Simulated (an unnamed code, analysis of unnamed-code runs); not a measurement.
# N-H pair in ZnO: local vibrational mode against experiment, part 2 of 2

Subject: N-H pair in ZnO. Wanted: its local vibrational mode, in one set-up (r2SCAN, 72-site cell, r2SCAN lattice, 500 eV, k: the single point 1/4 1/4 1/4, anharmonic cut along the mode). The model is a cell of 72 host atoms with N put on another atom's site and H put in between. The frequencies come from force constants among the defect atom and its neighbours, with the masses of the isotopes named. A meta-GGA costs about twice a GGA and mends lattice constants and part of the gap.

unnamed code; r2SCAN, 72-site cell, r2SCAN lattice, 500 eV, k: the single point 1/4 1/4 1/4, anharmonic cut along the mode.

So far. Step 2 (Relaxation, charge 0): Neighbours of the added atoms: H73: N36 1.03, Zn33 2.05, Zn38 2.07 Å.

### 3. Local vibrational modes

A local mode lives on the defect and the atoms next to it, so only the sites listed in the input are displaced, which costs far fewer SCF runs than the whole cell would.

This step: plane-wave PAW DFT, r2SCAN; finite-displacement force constants among the atoms nearest to a defect, the others at rest.

modes/input.yaml reads:

```yaml
crystal:
  lattice:
    - [9.70585879, 0.0, 0.0]
    - [-4.8529294, 8.40552028, 0.0]
    - [0.0, 0.0, 10.42205777]
  atoms:
    - { symbol: Zn, position: [0.10736481, 0.2194164, 0.249356815] }
    - { symbol: Zn, position: [0.220330186, 0.10972314, 4.4483e-05] }
    - { symbol: O, position: [0.21960858, 0.109645127, 0.189852981] }
    - { symbol: O, position: [0.115729906, 0.225869034, 0.439059508] }
    - { symbol: Zn, position: [0.113661694, 0.225144885, 0.747062518] }
    - { symbol: Zn, position: [0.2206887, 0.108316374, 0.499364081] }
    - { symbol: O, position: [0.222160724, 0.110407721, 0.689308232] }
    - { symbol: O, position: [0.110203576, 0.220859601, 0.937105886] }
    - { symbol: Zn, position: [0.107348458, 0.555385859, 0.249462444] }
    - { symbol: Zn, position: [0.219811955, 0.442962567, -0.004583793] }
    - { symbol: O, position: [0.211496463, 0.439388576, 0.184639547] }
    - { symbol: O, position: [0.115885245, 0.555761305, 0.439175395] }
    - { symbol: Zn, position: [0.113667583, 0.555902933, 0.747062095] }
    - { symbol: Zn, position: [0.236179704, 0.450736522, 0.494071809] }
    - { symbol: O, position: [0.227118789, 0.447158015, 0.685049961] }
    - { symbol: O, position: [0.110160145, 0.555619432, 0.937123822] }
    - { symbol: Zn, position: [0.107449709, 0.887428796, 0.249827108] }
    - { symbol: Zn, position: [0.220399685, 0.77669281, 2.6758e-05] }
    - { symbol: O, position: [0.219658552, 0.777211835, 0.189852622] }
    - { symbol: O, position: [0.107205762, 0.886523873, 0.439667984] }
    - { symbol: Zn, position: [0.109550907, 0.88841067, 0.750140079] }
    - { symbol: Zn, position: [0.220906871, 0.778196739, 0.499295517] }
    - { symbol: O, position: [0.222219014, 0.778912916, 0.689241992] }
    - { symbol: O, position: [0.109049858, 0.887637696, 0.940020478] }
    - { symbol: Zn, position: [0.442376073, 0.222300936, 0.249755246] }
    - { symbol: Zn, position: [0.556055378, 0.111116773, 0.00167102] }
    - { symbol: O, position: [0.554046623, 0.11089517, 0.190948398] }
    - { symbol: O, position: [0.442421257, 0.216463535, 0.439576578] }
    - { symbol: Zn, position: [0.442524841, 0.218787041, 0.752978148] }
    - { symbol: Zn, position: [0.558864045, 0.112619536, 0.500520669] }
    - { symbol: O, position: [0.55683843, 0.112192117, 0.690354249] }
    - { symbol: O, position: [0.442777946, 0.22000137, 0.941777218] }
    - { symbol: Zn, position: [0.43081981, 0.549736022, 0.241296471] }
    - { symbol: Zn, position: [0.555102458, 0.443446522, -0.001601416] }
    - { symbol: O, position: [0.551561424, 0.443183022, 0.187620431] }
    - { symbol: "N", position: [0.465251103, 0.566330947, 0.435695368] }
    - { symbol: Zn, position: [0.447437011, 0.557633363, 0.749927643] }
    - { symbol: Zn, position: [0.551150371, 0.431604151, 0.509048688] }
    - { symbol: O, position: [0.556595348, 0.441959594, 0.696689842] }
    - { symbol: O, position: [0.443331085, 0.554921842, 0.939757868] }
    - { symbol: Zn, position: [0.442437478, 0.888021314, 0.249710909] }
    - { symbol: Zn, position: [0.555210268, 0.778065565, -0.001883149] }
    - { symbol: O, position: [0.551752465, 0.776395758, 0.187257932] }
    - { symbol: O, position: [0.442610993, 0.89258551, 0.439533964] }
    - { symbol: Zn, position: [0.442664293, 0.891360561, 0.752700078] }
    - { symbol: Zn, position: [0.55173547, 0.786062493, 0.508492355] }
    - { symbol: O, position: [0.556762177, 0.782157863, 0.696364173] }
    - { symbol: O, position: [0.442769082, 0.889246095, 0.941530899] }
    - { symbol: Zn, position: [0.776173082, 0.221795174, 0.249951956] }
    - { symbol: Zn, position: [0.889001264, 0.110992891, -0.000370841] }
    - { symbol: O, position: [0.885724753, 0.109185265, 0.189524512] }
    - { symbol: O, position: [0.780218292, 0.223187007, 0.439730806] }
    - { symbol: Zn, position: [0.779080128, 0.223286008, 0.749815843] }
    - { symbol: Zn, position: [0.892914485, 0.113250247, 0.499024386] }
    - { symbol: O, position: [0.890901807, 0.113085003, 0.689001322] }
    - { symbol: O, position: [0.777503082, 0.221926444, 0.939754699] }
    - { symbol: Zn, position: [0.77247838, 0.552424435, 0.250653924] }
    - { symbol: Zn, position: [0.888982631, 0.444106635, -0.000270143] }
    - { symbol: O, position: [0.885694964, 0.44384472, 0.189654265] }
    - { symbol: O, position: [0.775834403, 0.551798985, 0.441305812] }
    - { symbol: Zn, position: [0.780618624, 0.55615354, 0.751052097] }
    - { symbol: Zn, position: [0.892979478, 0.44561087, 0.499055588] }
    - { symbol: O, position: [0.890915556, 0.445149676, 0.689029981] }
    - { symbol: O, position: [0.777922415, 0.555363278, 0.94056699] }
    - { symbol: Zn, position: [0.772565935, 0.887494434, 0.250480176] }
    - { symbol: Zn, position: [0.887389434, 0.776722194, 0.00182406] }
    - { symbol: O, position: [0.884505515, 0.775797933, 0.19169201] }
    - { symbol: O, position: [0.776348943, 0.890161969, 0.441000326] }
    - { symbol: Zn, position: [0.780698104, 0.891937469, 0.750909963] }
    - { symbol: Zn, position: [0.88507896, 0.775378414, 0.499917235] }
    - { symbol: O, position: [0.887840944, 0.77747952, 0.68980574] }
    - { symbol: O, position: [0.778043173, 0.888877244, 0.94042347] }
    - { symbol: H, position: [0.578421493, 0.620925354, 0.398220819] }
basis:
  ecutwfc: 500
  xc_grid: 2
hamiltonian:
  xc: r2scan
kpoints:
  mp_grid: { grid: [1, 1, 1], shift: [0.25, 0.25, 0.25] }
scf:
  occupations: { method: fermi_dirac, width: 0.01 }
  max_iter: 120
output: {}
checkpoint:
  read: "../relax.run"
phonons:
  supercell: [1, 1, 1]
  displaced_sites: [32, 35, 37, 45, 72]
```

On the command line:

```sh
> dft run input.yaml --threads 2 --pin off --max-ram 4710MiB --backend cpu --events-out ev --progress --plain --runs-dir out
```

Numbers of over 12 decimals in the logs are rounded to 6 here.

The log of the run:

```text
[...]
Warning: basis.xc_grid 2: finite-displacement phonons take 5 at the least, and a number is run as typed, so the frequencies can be off [figures from the program's tests cut]
[...]
Crystal: 73 atoms, lattice volume = 850.261 Å³
Basis set: ecut = 500 eV, 21585 PW (Γ), exchange–correlation on 144×144×160 points (8 copies of the dense FFT grid, shifted against one another)
Bands: 397, of which v1, the nominal top of the filled ones, is band 324 counted from 1 (323 counted from 0)
Symmetry: 1 space group operations
k-points: 1
[...]
Stability of the state it starts from, as read at its close in the unpolarized treatment: not read negative (Ritz values of 1 − χ₀K, real part plus size of imaginary part, from 1.0 to 1.5, by its mixing steps under no symmetry)
[...]
symmetry images taken by strict's conditions (phonons.symmetry_images: auto; settled by no image being taken that strict refuses)
  force constants formed among 5 of 73 sites (Zn 32, N 35, Zn 37, Zn 45, H 72); the other 68 at rest. The modes move the named sites alone.
  the frequencies, the zero-point energy and the sums are of the block with the acoustic sum rule laid on its rows. Row sums over every site: 5.3e-1 eV/Å² at the most
  transpose residual: 4.6e-4 eV/Å²
  largest component of a force at the reference: 6.4e-3 eV/Å on a named site, 6.3e-3 eV/Å on a site at rest
  frequencies among the named sites at Γ of the cell (cm⁻¹): 139.54 141.68 175.21 185.84 196.66 214.55 223.51 228.97 252.15 407.51 431.23 457.48 747.96 794.12 3310.52
  unstable modes among the named sites: 0
  frequencies as built, with no sum rule (cm⁻¹): 140.06 140.79 173.62 185.70 196.22 214.40 220.97 225.06 251.98 407.32 431.41 457.96 747.97 793.34 3310.63
  zero-point energy: 0.490167 eV/cell   skipped modes (ω ≤ 0): 0
  not written: the harmonic force-constant file, the file of eigenvectors (these modes' are written with the force constants), the density of states and the dispersion, which are of every site
[key lines of the parts left out:]
SCF converged after 2 iterations
Free energy (F): -140049.347682 eV
Fermi energy:    8.274633 eV
```

Run time: 38 min. Hardware: 2 threads of Arm Neoverse V1, shared host; peak memory 2.8 GiB; 75 min of CPU time.

Read from the output:

```
free energy : -140049.3477 eV
```

The modes with the largest weight on the probed atoms (the light atom of a pair), for the masses of each isotope. Modes of the displaced atoms (local only where they lie over the host's phonons):

```
isotopes  mode (cm⁻¹)  share of the defect atoms
       H         3311                      0.933
       H        794.2                      0.926
       H          748                        0.9
       D         2420                      0.872
       D          588                      0.774
       D        567.2                       0.63
```

### 4. Point 1 along the mode

A light atom samples the curved part of its well, so the energy is mapped along the mode and the one-dimensional Schrödinger equation solved on it.

This step: plane-wave PAW DFT, r2SCAN; single point of a defect supercell.

cut0/input.yaml, as its differences from modes/input.yaml of step 3:

```diff
@@ -38,8 +38,8 @@
     - { symbol: O, position: [0.442777946, 0.22000137, 0.941777218] }
-    - { symbol: Zn, position: [0.43081981, 0.549736022, 0.241296471] }
+    - { symbol: Zn, position: [0.430825144, 0.549738673, 0.241305461] }
     - { symbol: Zn, position: [0.555102458, 0.443446522, -0.001601416] }
     - { symbol: O, position: [0.551561424, 0.443183022, 0.187620431] }
-    - { symbol: "N", position: [0.465251103, 0.566330947, 0.435695368] }
+    - { symbol: "N", position: [0.46754882, 0.567436404, 0.434937919] }
     - { symbol: Zn, position: [0.447437011, 0.557633363, 0.749927643] }
-    - { symbol: Zn, position: [0.551150371, 0.431604151, 0.509048688] }
+    - { symbol: Zn, position: [0.551147473, 0.431611053, 0.509044771] }
     - { symbol: O, position: [0.556595348, 0.441959594, 0.696689842] }
@@ -51,3 +51,3 @@
     - { symbol: Zn, position: [0.442664293, 0.891360561, 0.752700078] }
-    - { symbol: Zn, position: [0.55173547, 0.786062493, 0.508492355] }
+    - { symbol: Zn, position: [0.55173292, 0.786053237, 0.508488606] }
     - { symbol: O, position: [0.556762177, 0.782157863, 0.696364173] }
@@ -78,3 +78,3 @@
     - { symbol: O, position: [0.778043173, 0.888877244, 0.94042347] }
-    - { symbol: H, position: [0.578421493, 0.620925354, 0.398220819] }
+    - { symbol: H, position: [0.546405162, 0.605548254, 0.408916132] }
 basis:
@@ -89,7 +89,5 @@
   max_iter: 120
-output: {}
+output:
+  forces: true
 checkpoint:
   read: "../relax.run"
-phonons:
-  supercell: [1, 1, 1]
-  displaced_sites: [32, 35, 37, 45, 72]
```

The log of the run:

```text
[...]
Warning: checkpoint.read: the run can stay near the saved state's solution: 5 site(s) moved relative to the saved geometry (max |Δs| = 3.202e-2 fractional); [...]
[...]
Crystal: 73 atoms, lattice volume = 850.261 Å³
Basis set: ecut = 500 eV, 21585 PW (Γ), exchange–correlation on 144×144×160 points (8 copies of the dense FFT grid, shifted against one another)
Bands: 397, of which v1, the nominal top of the filled ones, is band 324 counted from 1 (323 counted from 0)
Symmetry: 1 space group operations
[...]
k-points: 1
[...]
SCF iter   4: F=—  HF=-140045.315291 eV  |F-HF|=—  |Δ(HF+E_count)|=   4.25e-3  Δρ=4.97e-4  dr2=1.34e-3  dr2_τ=8.79e-5  ethr=3.16e-6  ⟨swp⟩=3.0  Hψ=656  notcnv=0  defer=45
[...]
Internal energy: -140045.315316 eV  (E = F + TS)
E sigma→0 (E₀):  -140045.315316 eV
Fermi energy:    8.253332 eV
[...]
--- Forces (eV/Å), atoms counted from 1 ---
  atom   1  Zn    -0.00233659    -0.00402443     0.00492894
  atom   2  Zn    -0.00319499    -0.00155502    -0.00157467
  [... 11 atoms left out ...]
  atom  14  Zn     0.26411060     0.15611279    -0.08839101
  [... 18 atoms left out ...]
  atom  33  Zn    -0.03804851    -0.02175484    -0.13932967
  [... 1 atom left out ...]
  atom  35  O     -0.04577232     0.02829948     0.05113396
  atom  36  N    -30.26033236   -16.67201451    14.13306561
  [... 1 atom left out ...]
  atom  38  Zn     0.09981959    -0.07106032     0.05396741
  [... 4 atoms left out ...]
  atom  43  O      0.00139144    -0.05118486     0.04943973
  [... 2 atoms left out ...]
  atom  46  Zn    -0.01941026     0.11280334     0.04880909
  [... 13 atoms left out ...]
  atom  60  O     -0.09300790    -0.02089048     0.01194352
  [... 7 atoms left out ...]
  atom  68  O     -0.06216947    -0.05645096     0.01623936
  [... 4 atoms left out ...]
  atom  73  H     30.23574584    16.64238364   -14.17863240
  max |Σ_I F_I| component: 1.40e-1 eV/Å
[key lines of the parts left out:]
SCF converged after 10 iterations
Free energy (F): -140045.315316 eV
```

Wall time 86 s (2 threads); peak memory 2.5 GiB; 2.8 min of CPU time.

Read from the output:

- free energy: -140045.3153 eV

The series, run alike:

```
                   run    outcome  energy less the first (eV)  moment (μB)  time
point 1 along the mode  converged                      0.0000         0.00  86 s
point 2 along the mode  converged                     -2.3053         0.00  79 s
point 3 along the mode  converged                     -3.3660         0.00  83 s
point 4 along the mode  converged                     -3.8947         0.00  79 s
point 5 along the mode  converged                     -3.9347         0.00  75 s
point 6 along the mode  converged                     -3.7015         0.00  81 s
point 7 along the mode  converged                     -3.4185         0.00  77 s
point 8 along the mode  converged                     -3.0612         0.00  77 s
point 9 along the mode  converged                     -2.6971         0.00  87 s
```

### 5. Anharmonic fundamental

Analysis of the runs above: one-dimensional Schroedinger equation on a polynomial through r2SCAN energies along the local mode.

It gives:

```
stretch            : 3151 cm⁻¹
stretch d          : 2329 cm⁻¹
stretch harmonic   : 3311 cm⁻¹
stretch d harmonic : 2420 cm⁻¹
```

Energy against normal coordinate:

```
normal coordinate (amu½ Å)  energy (eV)
                    -0.303         4.03
                    -0.222         1.73
                    -0.151        0.666
                    -0.076        0.138
                     0.000            0
                     0.076       0.0977
                     0.151        0.331
                     0.222        0.614
                     0.303        0.971
                     0.383         1.34
```

### 6. Summary of results

```
distance from the defect atom to its nearest neighbour : 1.028 Å
N-H stretch, 1H                                        : 3151 cm⁻¹
N-D stretch, 2H                                        : 2329 cm⁻¹
time of the whole chain                                : 59 min on 2 threads
```

In words: N-H stretch, 1H: computed 3151 cm⁻¹, measured 3150.6 cm⁻¹; equal to the digits shown. N-D stretch, 2H: computed 2329 cm⁻¹, measured 2339.7 cm⁻¹; 10 cm⁻¹ (0 %) below the measurement. The anharmonic cut moves the N-H stretch, 1H from 3311 to 3151 cm⁻¹; a straight cut leaves out the coupling to the other modes. Only the named neighbours move, so modes near the host's band are approximate.

[Logs are printed without paths, hosts, clocks, repeated set-up lines and the standing remarks that a program may print on its own settings, such as how far it seeks lower states.]

[Hosts, paths, dates, database ids (printed as entryN), source tags and the programs' standing remarks are cut or masked in the printed files.]

[For some hosts the program warned that the k-mesh of the response run may be too coarse for force constants and the static dielectric constant; such warnings are not shown here.]
